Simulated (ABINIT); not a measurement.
# Rb (Im-3m): phonons and their coupling to the electrons

How strong is the electron-phonon coupling in Rb (Im-3m)?

Main program and level: ABINIT 10.8.3; DFT PBE, scalar-relativistic, plane waves, PseudoDojo norm-conserving pseudopotentials.

The database entry behind the starting cell lists a temperature near 78 K, so it need not match the best structure at ambient conditions.

## (1) The structure

It takes space group Im-3m (No. 229, cubic). Conventional cell: a = 5.605 Å, b = 5.605 Å, c = 5.605 Å, α = 90.00°, β = 90.00°, γ = 90.00°. Nearest to Rb lie 8 Rb at 4.85 Å.

## (2) A first look

A first run with smearing and empty bands tells whether the crystal has a gap, which decides between fixed occupations and smearing later on.

probe.abi reads:

```
# ground state
tolvrs 1.0d-08
prtden 1
prtwf 1

# basis, mesh and filling
ecut 20.0
ngkpt 4 4 4
nshiftk 1
shiftk 0.0 0.0 0.0
istwfk *1
occopt 7
tsmear 0.005
nband 10
nstep 100
diemac 9.0
prtebands 0
prtgsr 0

# cell and atoms
acell 9.172867403 9.172867403 9.172867403
rprim 
    -0.5773502692 0.5773502692 0.5773502692
    0.5773502692 -0.5773502692 0.5773502692
    0.5773502692 0.5773502692 -0.5773502692
ntypat 1
znucl 37
natom 1
typat 1
xred 
    0.0 0.0 0.0
pp_dirpath "./pseudo"
pseudos "Rb.upf"
```

Run with:

```bash
$ OMP_NUM_THREADS=1 mpirun -n 4 abinit probe.abi > probe.log
```

Numbers of over 12 decimals in the logs are rounded to 6 here.

probe.abo, the main output file:

```text
[banners, grids, parts of the stress and lines that vanish by symmetry left out]
- input  file    -> probe.abi
- output file    -> probe.abo
- root for input  files -> probei
[...]
Symmetries : space group Im -3 m (#229); Bravais cI (body-center cubic)
[...]
mpw =        2556          nfft =       64000          nkpt =           8
[...]
== DATASET  1 ==================================================================
[...]
cutoff_energies: {ecut:  20.0, pawecutdg:  -1.0, }
[...]
ETOT  1  -26.996333128454    -2.700E+01 1.921E-02 1.050E+00
 ETOT  2  -27.001362798302    -5.030E-03 2.540E-04 8.708E-02
 ETOT  3  -27.001368244005    -5.446E-06 2.945E-04 4.391E-03
 ETOT  4  -27.001368605673    -3.617E-07 1.074E-04 4.486E-04
 ETOT  5  -27.001368619429    -1.376E-08 9.594E-05 6.300E-05
 ETOT  6  -27.001368622848    -3.419E-09 6.191E-05 3.672E-07
 ETOT  7  -27.001368622873    -2.505E-11 6.530E-05 1.236E-08
 ETOT  8  -27.001368622873     2.416E-13 3.255E-05 5.945E-11
 At SCF step    8       vres2   =  5.94E-11 < tolvrs=  1.00E-08 =>converged.
[...]
sigma(1 1)=  1.60382152E-06  sigma(3 2)=  0.00000000E+00
  sigma(2 2)=  1.60382152E-06  sigma(3 1)=  0.00000000E+00
  sigma(3 3)=  1.60382152E-06  sigma(2 1)=  0.00000000E+00
[...]
convergence: {deltae:  2.416E-13, res2:  5.945E-11, residm:  3.255E-05, diffor: null, }
etotal    :  -2.70013686E+01
[...]
sigma(1 1)=  1.60382152E-06  sigma(3 2)=  0.00000000E+00
  sigma(2 2)=  1.60382152E-06  sigma(3 1)=  0.00000000E+00
  sigma(3 3)=  1.60382152E-06  sigma(2 1)=  0.00000000E+00
[...]
- sigma(1 1)=  4.71860583E-02  sigma(3 2)=  0.00000000E+00
- sigma(2 2)=  4.71860583E-02  sigma(3 1)=  0.00000000E+00
- sigma(3 3)=  4.71860583E-02  sigma(2 1)=  0.00000000E+00
[...]
fcart     -0.0000000000E+00 -0.0000000000E+00 -0.0000000000E+00
           strten      1.6038215221E-06  1.6038215221E-06  1.6038215221E-06
================================================================================

[key lines of the parts left out:]
pressure_GPa:  -4.7186E-02
```

Elapsed: 4.9 s, on 4 MPI ranks of Intel Xeon Platinum 8488C (Sapphire Rapids), shared host.

Read from the output:

```
volume per atom   : 88.04 Å³
pressure          : -0.04719 GPa
gap on the k-mesh : 0 eV
```

No gap opens on this mesh, so smearing is kept; the printed pressure holds the stress of the finite basis too.

## (3) Relaxation

The harmonic expansion needs vanishing forces, and a free crystal bears no stress, so cell and atoms are brought to rest. Stress is more sensitive to the basis than forces are: the last 3 Ha under the cutoff are smoothed with ecutsm, and the cutoff is raised above that of the later runs.

relax.abi reads:

```
# relaxation
ionmov 2
optcell 2
dilatmx 1.08
ntime 40
tolmxf 1.0d-05
tolvrs 1.0d-14
prtwf 0
prtden 0
chksymtnons 0

# basis, mesh and filling
ecut 26.0
ecutsm 3.0
ngkpt 8 8 8
nshiftk 1
shiftk 0.0 0.0 0.0
istwfk *1
occopt 7
tsmear 0.01
nband 10
nstep 100
diemac 1000000.0
prtebands 0
prtgsr 0

# cell and atoms
acell 9.172867403 9.172867403 9.172867403
rprim 
    -0.5773502692 0.5773502692 0.5773502692
    0.5773502692 -0.5773502692 0.5773502692
    0.5773502692 0.5773502692 -0.5773502692
ntypat 1
znucl 37
natom 1
typat 1
xred 
    0.0 0.0 0.0
pp_dirpath "./pseudo"
pseudos "Rb.upf"
```

Run with:

```bash
$ OMP_NUM_THREADS=1 mpirun -n 4 abinit relax.abi > relax.log
```

relax.abo, the main output file:

```text
[banners, grids, parts of the stress and lines that vanish by symmetry left out]
- input  file    -> relax.abi
- output file    -> relax.abo
- root for input  files -> relaxi
[...]
Symmetries : space group Im -3 m (#229); Bravais cI (body-center cubic)
[...]
mpw =        4765          nfft =      110592          nkpt =          29
[...]
== DATASET  1 ==================================================================
[...]
cutoff_energies: {ecut:  26.0, pawecutdg:  -1.0, }
[...]
ETOT  1  -26.998483809338    -2.700E+01 2.563E-02 1.434E+00
 ETOT  2  -27.004065979604    -5.582E-03 6.557E-04 1.635E-01
 ETOT  3  -27.004078440950    -1.246E-05 3.957E-04 8.597E-03
 ETOT  4  -27.004079138351    -6.974E-07 9.974E-05 1.128E-03
 ETOT  5  -27.004079167553    -2.920E-08 2.144E-04 1.171E-04
[...]
At SCF step   11       vres2   =  9.62E-16 < tolvrs=  1.00E-14 =>converged.
[...]
sigma(1 1)= -3.80531021E-06  sigma(3 2)=  0.00000000E+00
  sigma(2 2)= -3.80531021E-06  sigma(3 1)=  0.00000000E+00
  sigma(3 3)= -3.80531021E-06  sigma(2 1)=  0.00000000E+00
[...]
convergence: {deltae: -1.744E-12, res2:  9.616E-16, residm:  5.193E-05, diffor: null, }
etotal    :  -2.70040792E+01
[...]
ETOT  1  -27.004079720054    -2.700E+01 3.059E-05 3.693E-03
[...]
At SCF step    9       vres2   =  1.90E-16 < tolvrs=  1.00E-14 =>converged.
[...]
sigma(1 1)= -3.76873542E-06  sigma(3 2)=  0.00000000E+00
  sigma(2 2)= -3.76873542E-06  sigma(3 1)=  0.00000000E+00
  sigma(3 3)= -3.76873542E-06  sigma(2 1)=  0.00000000E+00
[...]
convergence: {deltae: -3.908E-14, res2:  1.900E-16, residm:  1.014E-06, diffor: null, }
etotal    :  -2.70040799E+01
[...]
ETOT  1  -27.001426282199    -2.700E+01 1.434E-04 4.358E+01
[...]
At SCF step   11       vres2   =  4.38E-16 < tolvrs=  1.00E-14 =>converged.
[...]
sigma(1 1)= -1.35032304E-07  sigma(3 2)=  0.00000000E+00
  sigma(2 2)= -1.35032304E-07  sigma(3 1)=  0.00000000E+00
  sigma(3 3)= -1.35032304E-07  sigma(2 1)=  0.00000000E+00
[...]
convergence: {deltae: -9.486E-13, res2:  4.375E-16, residm:  3.071E-08, diffor: null, }
etotal    :  -2.70041218E+01
[...]
ETOT  1  -27.004118085409    -2.700E+01 1.898E-07 6.185E-02
[...]
ETOT  8  -27.004121826438    -6.111E-13 2.161E-08 5.999E-13
 ETOT  9  -27.004121826437     4.974E-13 8.678E-08 5.314E-15
 At SCF step    9       vres2   =  5.31E-15 < tolvrs=  1.00E-14 =>converged.
[...]
sigma(1 1)= -5.24528214E-09  sigma(3 2)=  0.00000000E+00
  sigma(2 2)= -5.24528214E-09  sigma(3 1)=  0.00000000E+00
  sigma(3 3)= -5.24528214E-09  sigma(2 1)=  0.00000000E+00
[...]
convergence: {deltae:  4.974E-13, res2:  5.314E-15, residm:  8.678E-08, diffor: null, }
etotal    :  -2.70041218E+01
[...]
At Broyd/MD step   4, gradients are converged :
[...]
sigma(1 1)= -5.24528214E-09  sigma(3 2)=  0.00000000E+00
  sigma(2 2)= -5.24528214E-09  sigma(3 1)=  0.00000000E+00
  sigma(3 3)= -5.24528214E-09  sigma(2 1)=  0.00000000E+00
[...]
- sigma(1 1)= -1.54321529E-04  sigma(3 2)=  0.00000000E+00
- sigma(2 2)= -1.54321529E-04  sigma(3 1)=  0.00000000E+00
- sigma(3 3)= -1.54321529E-04  sigma(2 1)=  0.00000000E+00
[...]
fcart     -0.0000000000E+00 -0.0000000000E+00 -0.0000000000E+00
           strten     -5.2452821424E-09 -5.2452821429E-09 -5.2452821424E-09
================================================================================

[key lines of the parts left out:]
pressure_GPa:   1.5432E-04
Total energy (etotal) [Ha]= -2.70041218264371E+01
```

Wall time 47 s (4 MPI ranks); 3.1 min of CPU time.

Relaxation path:

```
step  energy less that of the first step (eV)  largest force (eV/Å)  volume (Å³)
   1                                   0.0000                0.0000        88.04
   2                                   0.0000                0.0000        88.07
   3                                  -0.0012                0.0000        91.34
   4                                  -0.0012                0.0000        91.46
```

```
conventional cell, symmetrised  before  after  change
                         a (Å)   5.605  5.677  +1.3 %
                         b (Å)   5.605  5.677  +1.3 %
                         c (Å)   5.605  5.677  +1.3 %
              volume (Å³/atom)   88.04  91.46  +3.9 %
```

Final coordinates:

```xyz
1
Lattice="-2.8383 2.8383 2.8383 2.8383 -2.8383 2.8383 2.8383 2.8383 -2.8383" Properties=species:S:1:pos:R:3 pbc="T T T"
Rb    0.0000    0.0000    0.0000
```

Read from the output:

- volume per atom: 91.46 Å³
- pressure: 1.54e-4 GPa

The volume changes by +3.9 % in this run and stands +3.9 % from the first cell.

## (4) Ground state

First-order wavefunctions inherit every error of the ground state, hence the very tight tolvrs. Smearing stays on, as the first look found no gap above 0.3 eV.

gs.abi reads:

```
# ground state
tolvrs 1.0d-16
prtden 1
prtwf 1

# basis, mesh and filling
ecut 20.0
ngkpt 8 8 8
nshiftk 1
shiftk 0.0 0.0 0.0
istwfk *1
occopt 7
tsmear 0.01
nband 10
nstep 100
diemac 1000000.0
prtebands 0
prtgsr 0

# cell and atoms
acell 9.290120454 9.290120454 9.290120454
rprim 
    -0.5773502692 0.5773502692 0.5773502692
    0.5773502692 -0.5773502692 0.5773502692
    0.5773502692 0.5773502692 -0.5773502692
ntypat 1
znucl 37
natom 1
typat 1
xred 
    0.0 0.0 0.0
pp_dirpath "./pseudo"
pseudos "Rb.upf"
```

Run with:

```bash
$ OMP_NUM_THREADS=1 mpirun -n 4 abinit gs.abi > gs.log
```

gs.abo, the main output file:

```text
[banners, grids, parts of the stress and lines that vanish by symmetry left out]
- input  file    -> gs.abi
- output file    -> gs.abo
- root for input  files -> gsi
[...]
Symmetries : space group Im -3 m (#229); Bravais cI (body-center cubic)
[...]
mpw =        2659          nfft =       64000          nkpt =          29
[...]
== DATASET  1 ==================================================================
[...]
cutoff_energies: {ecut:  20.0, pawecutdg:  -1.0, }
[...]
ETOT  1  -26.998894716683    -2.700E+01 1.733E-02 1.099E+00
 ETOT  2  -27.003669823316    -4.775E-03 4.864E-04 7.991E-02
 ETOT  3  -27.003676047850    -6.225E-06 2.827E-04 4.871E-03
 ETOT  4  -27.003676287180    -2.393E-07 4.510E-05 8.161E-04
 ETOT  5  -27.003676314455    -2.728E-08 1.107E-05 9.973E-05
[...]
ETOT 11  -27.003676319558    -1.183E-12 3.481E-07 4.212E-16
 ETOT 12  -27.003676319559    -3.695E-13 1.516E-07 3.883E-18
 At SCF step   12       vres2   =  3.88E-18 < tolvrs=  1.00E-16 =>converged.
[...]
sigma(1 1)=  7.73213147E-06  sigma(3 2)=  0.00000000E+00
  sigma(2 2)=  7.73213147E-06  sigma(3 1)=  0.00000000E+00
  sigma(3 3)=  7.73213147E-06  sigma(2 1)=  0.00000000E+00
[...]
convergence: {deltae: -3.695E-13, res2:  3.883E-18, residm:  1.516E-07, diffor: null, }
etotal    :  -2.70036763E+01
[...]
sigma(1 1)=  7.73213147E-06  sigma(3 2)=  0.00000000E+00
  sigma(2 2)=  7.73213147E-06  sigma(3 1)=  0.00000000E+00
  sigma(3 3)=  7.73213147E-06  sigma(2 1)=  0.00000000E+00
[...]
- sigma(1 1)=  2.27487162E-01  sigma(3 2)=  0.00000000E+00
- sigma(2 2)=  2.27487162E-01  sigma(3 1)=  0.00000000E+00
- sigma(3 3)=  2.27487162E-01  sigma(2 1)=  0.00000000E+00
[...]
fcart     -0.0000000000E+00 -0.0000000000E+00 -0.0000000000E+00
           strten      7.7321314722E-06  7.7321314722E-06  7.7321314722E-06
================================================================================

[key lines of the parts left out:]
pressure_GPa:  -2.2749E-01
```

Elapsed: 9.2 s, on 4 MPI ranks.

Numbers from this step:

* pressure: -0.2275 GPa

The cell stands at -0.23 GPa: the relaxation ran with a smoothed and higher cutoff, and the difference is a stress of the finite basis.

(Continued in part 2 of 5.)

[Host names and launcher messages were left out of these logs when they were recorded.]

[Logs are printed without paths, hosts, clocks, repeated set-up lines and the standing remarks that a program may print on its own settings, such as how far it seeks lower states.]

[Hosts, paths, dates, database ids (printed as entryN), source tags and the programs' standing remarks are cut or masked in the printed files.]
